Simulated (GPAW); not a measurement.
# AlCl3: G0W0 with GPAW, start to end

Wanted: ground state, empty states, screening and self-energy for AlCl3.

Method: LDA and many-body steps on it, plane waves, in GPAW 26.7.0.

### 1. The structure

The cell holds 8 atoms: 2 Al and 6 Cl. Cell: a = 5.910 Å, b = 5.910 Å, c = 13.600 Å, α = 90.0°, β = 90.0°, γ = 120.0°. It derives from AlCl3. Vacuum lies along c.

As a file:

```cif
data_structure
_symmetry_space_group_name_H-M 'P 1'
_symmetry_Int_Tables_number 1
_cell_length_a 5.9100
_cell_length_b 5.9100
_cell_length_c 13.6000
_cell_angle_alpha 90.000
_cell_angle_beta 90.000
_cell_angle_gamma 119.955
_cell_volume 411.56
loop_
_atom_site_label
_atom_site_type_symbol
_atom_site_fract_x
_atom_site_fract_y
_atom_site_fract_z
_atom_site_occupancy
Al1 Al 0.50825 0.84065 0.50000 1
Al2 Al 0.84065 0.50825 0.50000 1
Cl3 Cl 0.81714 0.17452 0.40349 1
Cl4 Cl 0.17437 0.53175 0.59651 1
Cl5 Cl 0.53175 0.17437 0.59651 1
Cl6 Cl 0.17452 0.81714 0.40349 1
Cl7 Cl 0.81547 0.81547 0.59716 1
Cl8 Cl 0.53342 0.53342 0.40284 1
```

### 2. Ground state

This step: GPAW 26.7.0; DFT, LDA, plane waves, PAW.

The ground-state density comes first.

Input file run.py:

```python
import json
import numpy as np
from gpaw.mpi import world
from ase import Atoms
from gpaw import GPAW, PW, FermiDirac

atoms = Atoms(['Al', 'Al', 'Cl', 'Cl', 'Cl', 'Cl', 'Cl', 'Cl'],
    cell=[[5.9099524533, 0.0000000000, 0.0000000000],
      [-2.9509272939, 5.1205044777, 0.0000000000],
      [0.0000000000, 0.0000000000, 13.6000000000]],
    scaled_positions=[[0.5082452008, 0.8406452008, 0.5000000000],
      [0.8406452008, 0.5082452008, 0.5000000000],
      [0.8171399197, 0.1745199197, 0.4034888933],
      [0.1743704820, 0.5317504820, 0.5965111067],
      [0.5317504820, 0.1743704820, 0.5965111067],
      [0.1745199197, 0.8171399197, 0.4034888933],
      [0.8154721498, 0.8154721498, 0.5971550865],
      [0.5334182519, 0.5334182519, 0.4028449135]],
    pbc=(True, True, False))
calc = GPAW(mode=PW(450),
    xc='LDA',
    kpts={'size': (6, 6, 1), 'gamma': True},
    occupations=FermiDirac(0.001),
    nbands=-10,
    convergence={'density': 1e-6, 'bands': -3},
    maxiter=100,
    txt='gs.txt')
atoms.calc = calc
res = {'energy': atoms.get_potential_energy(), 'forces': atoms.get_forces(), 'stress': atoms.get_stress()}
kpts = calc.get_ibz_k_points()
res['kpts'] = kpts
res['eigenvalues'] = [calc.get_eigenvalues(kpt=k) for k in range(len(kpts))]
res['n_electrons'] = calc.get_number_of_electrons()
calc.write('gs.gpw')

if world.rank == 0:
    with open('result.json', 'w') as f:
        json.dump(res, f, default=lambda x: x.tolist())
```

Launch:

```console
mpirun -n 8 gpaw python run.py
```

Numbers of over 12 decimals in the logs are rounded to 6 here.

The log of the run:

```text
__  _  _
 | _ |_)|_||  |
 |__||  | ||/\| - 26.7.0

Input parameters:
  mode=PW(ecut=450.000000),
  convergence={'density': 1e-06, 'bands': -3},
  kpts=MonkhorstPack(size=(6, 6, 1), gamma=True),
  maxiter=100,
  nbands=-10,
  occupations=Occupations(name='fermi-dirac', width=0.001, fixmagmom=False),
  xc=XC(name='LDA')
  [... matrices ...]
Diagonalizing LCAO Hamiltonian
Converting LCAO to pw mode

                   Cl
           Cl Al
                 Cl Al
          Cl
                Cl
                     Cl

Atoms  # Å, Bohr magnetons
|   | symbol |         x |        y |        z |    initial magnetic moments |
| 0 |     Al |  0.523022 | 4.304528 | 6.800000 | ( 0.0000,  0.0000,  0.0000) |
| 1 |     Al |  3.468379 | 2.602472 | 6.800000 | ( 0.0000,  0.0000,  0.0000) |
| 2 |     Cl |  4.314262 | 0.893630 | 5.487449 | ( 0.0000,  0.0000,  0.0000) |
| 3 |     Cl | -0.538636 | 2.722831 | 8.112551 | ( 0.0000,  0.0000,  0.0000) |
| 4 |     Cl |  2.628065 | 0.892865 | 8.112551 | ( 0.0000,  0.0000,  0.0000) |
| 5 |     Cl | -1.379916 | 4.184169 | 5.487449 | ( 0.0000,  0.0000,  0.0000) |
| 6 |     Cl |  2.413003 | 4.175629 | 8.121309 | ( 0.0000,  0.0000,  0.0000) |
| 7 |     Cl |  1.578398 | 2.731371 | 5.478691 | ( 0.0000,  0.0000,  0.0000) |

Unit cell  # Å
| periodic |         x |        y |         z |   lengths |     angles |
|      yes |  5.909952 | 0.000000 |  0.000000 |  5.909952 |  90.000000 |
|      yes | -2.950927 | 5.120504 |  0.000000 |  5.909952 |  90.000000 |
|       no |  0.000000 | 0.000000 | 13.600000 | 13.600000 | 119.954684 |

Number of symmetries: 2
Symmetry operations  # r_c * U_cc + t_c -> r_c
|   | kind |            matrix            |
| 0 |  E   |  1, 0, 0,  0, 1, 0,  0, 0, 1 |
| 1 |  σ   |  0, 1, 0,  1, 0, 0,  0, 0, 1 |

BZ-sampling:
  Number of BZ points: 36
  Number of IBZ points: 13

  Monkhorst-Pack size: [6, 6, 1]
  Monkhorst-Pack shift: [0.083333, 0.083333, 0.0]

K-points  # in reciprocal-cell coordinates
|     |                                coordinates |     weight |
|   0 | (  0.00000000,   0.00000000,   0.00000000) | 0.02777778 |
|   1 | (  0.16666667,  -0.16666667,   0.00000000) | 0.05555556 |
|   2 | (  0.16666667,   0.00000000,   0.00000000) | 0.11111111 |
|   3 | (  0.16666667,   0.16666667,   0.00000000) | 0.05555556 |
|   4 | (  0.33333333,  -0.33333333,   0.00000000) | 0.05555556 |
|   5 | (  0.33333333,  -0.16666667,   0.00000000) | 0.11111111 |
|   6 | (  0.33333333,   0.00000000,   0.00000000) | 0.11111111 |
|   7 | (  0.33333333,   0.16666667,   0.00000000) | 0.11111111 |
|   8 | (  0.33333333,   0.33333333,   0.00000000) | 0.05555556 |
|   9 | (  0.50000000,   0.00000000,   0.00000000) | 0.05555556 |
| ... |                                            |            |
|  12 | (  0.50000000,   0.50000000,   0.00000000) | 0.02777778 |

Plane wave coefficients: 8954
Cutoff: 450.000000 eV

Spin-components: 1 (collinear spins)
Bands:           34
Projectors:      40
Spin-degeneracy: 2
Datatype:        complex128

  Storage: CPU
  Wave functions: 63_259_040 bytes (7_907_380 per core)
  Projectors: 50_235_120 bytes (6_279_390 per core)
  [... matrices ...]
Parallelization:
  kpt:    8
  domain: 1
  band:   1

Density:
  Valence electrons: 48.0
  Components: 1
  Grid points: [30 30 70]
  Charge: 0.0  # |e|

Potential:
  Grid points: [30 30 70]

species:
  Al:
    name:    Aluminium
    Z:       13.0
    valence: 3
    core:    10
    charge:  0.0  # [|e|]
    compensation charges:
      type: gauss
      rc: 0.34  # [Å]
      lmax: 2
    cutoffs:
      filter: 1.91  # [Å]
      core: 2.36  # [Å]
    projectors
    | kind |    occ | energy [eV] | rcut [Å] |
    |   3s |  2.000 |      -7.830 |    1.085 |
    |   3p |  1.000 |      -2.783 |    1.085 |
    |    s |        |      19.382 |    1.085 |
    |    p |        |      24.428 |    1.085 |
    |    d |        |       0.000 |    1.085 |

    Using partial waves for Al as LCAO basis

  Cl:
    name:    Chlorine
    Z:       17.0
    valence: 7
    core:    10
    charge:  0.0  # [|e|]
    compensation charges:
      type: gauss
      rc: 0.25  # [Å]
      lmax: 2
    cutoffs:
      filter: 1.40  # [Å]
      core: 1.49  # [Å]
    projectors
    | kind |    occ | energy [eV] | rcut [Å] |
    |   3s |  2.000 |     -20.688 |    0.794 |
    |   3p |  5.000 |      -8.701 |    0.794 |
    |    s |        |       6.523 |    0.794 |
    |    p |        |      18.511 |    0.794 |
    |    d |        |       0.000 |    0.794 |

    Using partial waves for Cl as LCAO basis

Reference energy: -88271.620415  # eV

eigensolver:
  PPCG
  Converge bands: -3
  niter=2

density mixing:
  MSR1-Mixer
  Pratt-step length: 0.05
  Maximum mixing coefficient: 0.75
  Old densities: 10
  SVD Regularization: 0.005
  Good broyden scale: 1.0
  Trust region scale: 1.0
  Backstep threshold: 4.0
  History deletion threshold: 6.0
  Fourier metric: weight=20.0, sigma=0.015

occupation numbers:
  Fermi-Dirac:
    width: 0.0010  # eV

poisson solver:
  ecut: 3600.000000  # eV

xc functional:
  name: None

Initialization done in: 0.922 s

convergence criteria:
- Maximum integral of absolute [dens]ity change: 1e-06 electrons / valence electron
- Maximum [total energy] change in last 3 cyles: 0.0005 eV / valence electron
- Maximum integral of absolute [eigenst]ate change: 4e-08 eV^2 / valence electron
maximum number of iterations: 100

SCF iterations
|iter     |     time |      energy | eigst |  dens |
|iter:   1|  |  -34.516260 | +0.79 |       |
|iter:   2|  |  -34.524422 | -0.35 | -1.16 |
|iter:   3|  |  -34.452193 | -0.52 | -1.19 |
|iter:   4|  |  -34.080408 | -0.83 | -1.44 |
|iter:   5|  |  -34.060830 | -1.47 | -1.81 |
|iter:   6|  |  -34.060143c| -1.85 | -2.17 |
|iter:   7|  |  -34.060121c| -2.25 | -2.98 |
|iter:   8|  |  -34.060119c| -2.52 | -3.58 |
|iter:   9|  |  -34.060119c| -2.59 | -4.42 |
|iter:  10|  |  -34.060119c| -2.79 | -4.88 |
|iter:  11|  |  -34.060119c| -3.09 | -5.32 |
|iter:  12|  |  -34.060119c| -3.35 | -5.93 |
|iter:  13|  |  -34.060119c| -3.57 | -6.53c|
|iter:  14|  |  -34.060119c| -3.89 | -6.93c|
|iter:  15|  |  -34.060119c| -4.16 | -7.59c|
|iter:  16|  |  -34.060119c| -4.35 | -8.18c|
|iter:  17|  |  -34.060119c| -4.63 | -8.42c|
|iter:  18|  |  -34.060119c| -4.97 | -8.98c|
|iter:  19|  |  -34.060119c| -5.29 | -9.43c|
|iter:  20|  |  -34.060119c| -5.69 | -9.89c|
|iter:  21|  |  -34.060119c| -5.90 |-10.51c|
|iter:  22|  |  -34.060119c| -6.19 |-10.84c|
|iter:  23|  |  -34.060119c| -6.48 |-11.24c|
|iter:  24|  |  -34.060119c| -6.86 |-11.51c|
|iter:  25|  |  -34.060119c| -7.15 |-11.86c|
|iter:  26|  |  -34.060119c| -7.42c|-11.98c|

Converged in 26 steps
SCF loop duration: 25.780 s (0.992 s/step)
Energy contributions relative to reference atoms: (reference = -88271.620415)
  [... matrices ...]
Energy contributions:
  Kinetic:          31.422734
  Coulomb:         -28.477922
  Zero:              0.001671
  External:          0.000000
  Xc:              -37.006603
  Entropy:          -0.000000
  Spinorbit:         0.000000
  ----------------------------
  Free energy:     -34.060119
  Extrapolated:    -34.060119

dipole moment: (1.562853, 2.704470, 0.000042)  # |e|*Ang

Fermi level: -1.361
Eigenvalues  # (at kpt = [0.000, 0.000, 0.000])
| band index |      eig [eV] | occ [0-2] |
|          0 |       -18.760 |     2.000 |
|        ... |               |           |
|         16 |        -5.295 |     2.000 |
|         17 |        -4.973 |     2.000 |
|         18 |        -4.947 |     2.000 |
|         19 |        -4.756 |     2.000 |
|         20 |        -4.329 |     2.000 |
|         21 |        -4.310 |     2.000 |
|         22 |        -4.213 |     2.000 |
|         23 |        -4.209 |     2.000 |
|         24 |         1.401 |     0.000 |
[...]
|         31 |         4.920 |     0.000 |
|        ... |               |           |
|         33 |         5.065 |     0.000 |

Gap: 5.452 eV
Transition (v -> c):
  (s=0, k=12, n=23, [0.50, 0.50, 0.00]) -> (s=0, k=9, n=24, [0.50, 0.00, 0.00])
Direct/indirect transitions are different
Direct gap: 5.461 eV
Transition at: (s=0, k=12, n=23, [0.50, 0.50, 0.00])
vacuum-level: 3.908  # V

Forces  # eV/Ang
|        x |        y |        z |
| -0.04859 |  0.02808 | -0.00000 |  # Al   0
|  0.04859 | -0.02808 | -0.00000 |  # Al   1
| -0.02995 |  0.00213 |  0.02112 |  # Cl   2
| -0.01680 |  0.02488 | -0.02112 |  # Cl   3
|  0.02995 | -0.00213 | -0.02112 |  # Cl   4
|  0.01680 | -0.02488 |  0.02112 |  # Cl   5
| -0.00409 | -0.00709 | -0.02176 |  # Cl   6
|  0.00410 |  0.00709 |  0.02176 |  # Cl   7

Force computation time: 0.241  # s

Stress tensor  # eV/Ang^3
|         x |         y |         z |
|  0.004156 |  0.000105 | -0.000057 |
|  0.000105 |  0.004277 | -0.000099 |
| -0.000057 | -0.000099 |  0.001355 |

Stress computation time: 1.327  # s

# Writing to gs.gpw (mode='')
  [... matrices ...]
```

Elapsed: 30 s, on 8 MPI ranks of Arm Neoverse V2, shared host; peak memory 2.1 GiB; 4 min of CPU time.

Numbers from this step:

```
total energy               : -34.06 eV
gap                        : 5.452 eV
k of the valence top       : 0.5, 0.5, 0
k of the conduction bottom : 0.5, 0, 0
least direct gap           : 5.461 eV
```

The gap is indirect, with the least direct gap 0.009 eV higher.

### 3. Bands along the symmetry lines

The cheap functional maps the bands first; the places of the edges decide which points the dearer methods must see.

Input file run.py:

```python
import json
import numpy as np
from gpaw.mpi import world
from gpaw import GPAW

path = [[0.000000, 0.000000, 0.000000],
    [0.062500, 0.000000, 0.000000],
    [0.125000, 0.000000, 0.000000],
    [0.187500, 0.000000, 0.000000],
    [0.250000, 0.000000, 0.000000],
    [0.312500, 0.000000, 0.000000],
    [0.375000, 0.000000, 0.000000],
    [0.437500, 0.000000, 0.000000],
    [0.500000, 0.000000, 0.000000],
    [0.479167, 0.041667, 0.000000],
    [0.458333, 0.083333, 0.000000],
    [0.437500, 0.125000, 0.000000],
    [0.416667, 0.166667, 0.000000],
    [0.395833, 0.208333, 0.000000],
    [0.375000, 0.250000, 0.000000],
    [0.354167, 0.291667, 0.000000],
    [0.333333, 0.333333, 0.000000],
    [0.291667, 0.291667, 0.000000],
    [0.250000, 0.250000, 0.000000],
    [0.208333, 0.208333, 0.000000],
    [0.166667, 0.166667, 0.000000],
    [0.125000, 0.125000, 0.000000],
    [0.083333, 0.083333, 0.000000],
    [0.041667, 0.041667, 0.000000],
    [0.000000, 0.000000, 0.000000]]
calc = GPAW('gs.gpw').fixed_density(kpts=path,
    symmetry='off',
    nbands=34,
    convergence={'bands': 30},
    txt='bands.txt')
res = {}
kpts = calc.get_ibz_k_points()
res['kpts'] = kpts
res['eigenvalues'] = [calc.get_eigenvalues(kpt=k) for k in range(len(kpts))]
res['n_electrons'] = calc.get_number_of_electrons()

if world.rank == 0:
    with open('result.json', 'w') as f:
        json.dump(res, f, default=lambda x: x.tolist())
```

Launch:

```console
mpirun -n 8 gpaw python run.py
```

The log of the run:

```text
Diagonalizing LCAO Hamiltonian
Converting LCAO to pw mode
convergence criteria:
- Maximum integral of absolute [eigenst]ate change: 4e-08 eV^2 / valence electron
maximum number of iterations: 100

SCF iterations
|iter     |     time |      energy | eigst |  dens |
|iter:   1|  |             | +0.71 |       |
|iter:   2|  |             | -0.49 |       |
|iter:   3|  |             | -0.90 |       |
[...]
|iter:  28|  |             | -7.08 |       |
|iter:  29|  |             | -7.27 |       |
|iter:  30|  |             | -7.44c|       |
SCF steps: 30
  __  _  _
 | _ |_)|_||  |
 |__||  | ||/\| - 26.7.0

Input parameters:
  mode=PW(ecut=450.000000),
  convergence={'bands': 30},
  gpts=array([30, 30, 70]),
  kpts=KPoints(kpts=array([[0.      , 0.      , 0.      ],
         [0.0625  , 0.      , 0.      ],
         [0.125   , 0.      , 0.      ],
         [0.1875  , 0.      , 0.      ],
[...]
[0.479167, 0.041667, 0.      ],
         [0.458333, 0.083333, 0.      ],
[...]
[0.416667, 0.166667, 0.      ],
[...]
[0.25    , 0.25    , 0.      ],
[...]
[0.125   , 0.125   , 0.      ],
         [0.083333, 0.083333, 0.      ],
         [0.041667, 0.041667, 0.      ],
         [0.      , 0.      , 0.      ]])),
  maxiter=100,
  nbands=34,
  occupations=Occupations(name='fermi-dirac', width=0.001, fixmagmom=False),
  parallel={},
  symmetry=Symmetry(point_group=False, time_reversal=False),
  xc=XC(name='LDA')
  [... matrices ...]
timing:  # [seconds]
  Total: 0.022  # ━━━━━━━━━━━━━━━━━━━━━━━━━━━━━━━━━━━━━━━━━━━━━━━━━━━━━━━━━━━
```

Wall time 45 s (8 MPI ranks); peak memory 2 GiB; 6 min of CPU time.

Numbers from this step:

- gap: 5.463 eV
- k of the valence top: 0.5, 0, 0
- k of the conduction bottom: 0.5, 0, 0
- least direct gap: 5.463 eV

The gap is 5.463 eV, +0.011 eV from the run before at this level.

The electronic bands at the labelled points (eV, zero at the top of the highest filled band):

| point | band 21 | band 22 | band 23 | band 24 | band 25 | band 26 | band 27 | band 28 |
| --- | --- | --- | --- | --- | --- | --- | --- | --- |
| Γ | -0.17 | -0.15 | -0.05 | -0.05 | 5.56 | 5.66 | 7.08 | 7.64 |
| halfway | -0.48 | -0.23 | -0.19 | -0.10 | 5.64 | 6.02 | 7.49 | 7.67 |
| M | -0.57 | -0.45 | -0.23 | 0.00 | 5.46 | 6.15 | 7.75 | 7.84 |
| halfway | -0.57 | -0.32 | -0.21 | -0.02 | 5.51 | 5.90 | 7.59 | 7.64 |
| K | -0.58 | -0.28 | -0.10 | -0.08 | 5.62 | 5.62 | 7.47 | 7.48 |
| halfway | -0.43 | -0.37 | -0.19 | -0.05 | 5.67 | 5.99 | 7.36 | 7.94 |
| Γ | -0.17 | -0.15 | -0.05 | -0.05 | 5.56 | 5.66 | 7.08 | 7.64 |

### 4. Empty states on the mesh, 3×3×1 mesh, 444 bands

The sums over transitions need many empty states on a uniform mesh; this step solves for them.

Input file run.py:

```python
import json
import numpy as np
from gpaw.mpi import world
from gpaw import GPAW

calc = GPAW('gs.gpw').fixed_density(kpts={'size': (3, 3, 1), 'gamma': True},
    nbands=518,
    convergence={'bands': 444},
    update_fermi_level=True,
    txt='nscf.txt')
calc.write('full.gpw', mode='all')
res = {}
kpts = calc.get_ibz_k_points()
res['kpts'] = kpts
res['eigenvalues'] = [calc.get_eigenvalues(kpt=k) for k in range(len(kpts))]
res['n_electrons'] = calc.get_number_of_electrons()

if world.rank == 0:
    with open('result.json', 'w') as f:
        json.dump(res, f, default=lambda x: x.tolist())
```

Launch:

```console
mpirun -n 8 gpaw python run.py
```

The log of the run:

```text
Diagonalizing LCAO Hamiltonian
Converting LCAO to pw mode
convergence criteria:
- Maximum integral of absolute [eigenst]ate change: 4e-08 eV^2 / valence electron
maximum number of iterations: 100

SCF iterations
|iter     |     time |      energy | eigst |  dens |
|iter:   1|  |             | +4.40 |       |
|iter:   2|  |             | +3.24 |       |
|iter:   3|  |             | +2.10 |       |
[...]
|iter:  15|  |             | -6.91 |       |
|iter:  16|  |             | -7.19 |       |
|iter:  17|  |             | -7.50c|       |
SCF steps: 17
  __  _  _
 | _ |_)|_||  |
 |__||  | ||/\| - 26.7.0

Input parameters:
  mode=PW(ecut=450.000000),
  convergence={'bands': 444},
  gpts=array([30, 30, 70]),
  kpts=MonkhorstPack(size=(3, 3, 1), gamma=True),
  maxiter=100,
  nbands=518,
  occupations=Occupations(name='fermi-dirac', width=0.001, fixmagmom=False),
  parallel={},
  xc=XC(name='LDA')
# Writing to full.gpw (mode='all')
  [... matrices ...]

timing:  # [seconds]
  Total: 0.132  # ━━━━━━━━━━━━━━━━━━━━━━━━━━━━━━━━━━━━━━━━━━━━━━━━━━━━━━━━━━━
```

Wall time 2.1 min (8 MPI ranks); peak memory 3 GiB; 17 min of CPU time.

Numbers from this step:

* gap: 5.610 eV
* k of the valence top: 0, 0, 0
* k of the conduction bottom: 0, 0, 0
* least direct gap: 5.610 eV
* k points computed: 4
* lowest point of the top converged band, above the valence top: 60.4515 eV

On this mesh the gap is 5.610 eV. The earlier step found 5.452 eV, so this mesh misses an edge.

(Part 1 of 2 ends here.)

[Paths, hosts, dates, memory and timing lines, banners, echoed tables and standing remarks are left out of the program output.]

[Logs are printed without paths, hosts, clocks, repeated set-up lines and the standing remarks that a program may print on its own settings, such as how far it seeks lower states.]

[Runs of the session that timed out or met a known fault of the program may be left out.]

[Hosts, paths, dates, database ids (printed as entryN), source tags and the programs' standing remarks are cut or masked in the printed files.]
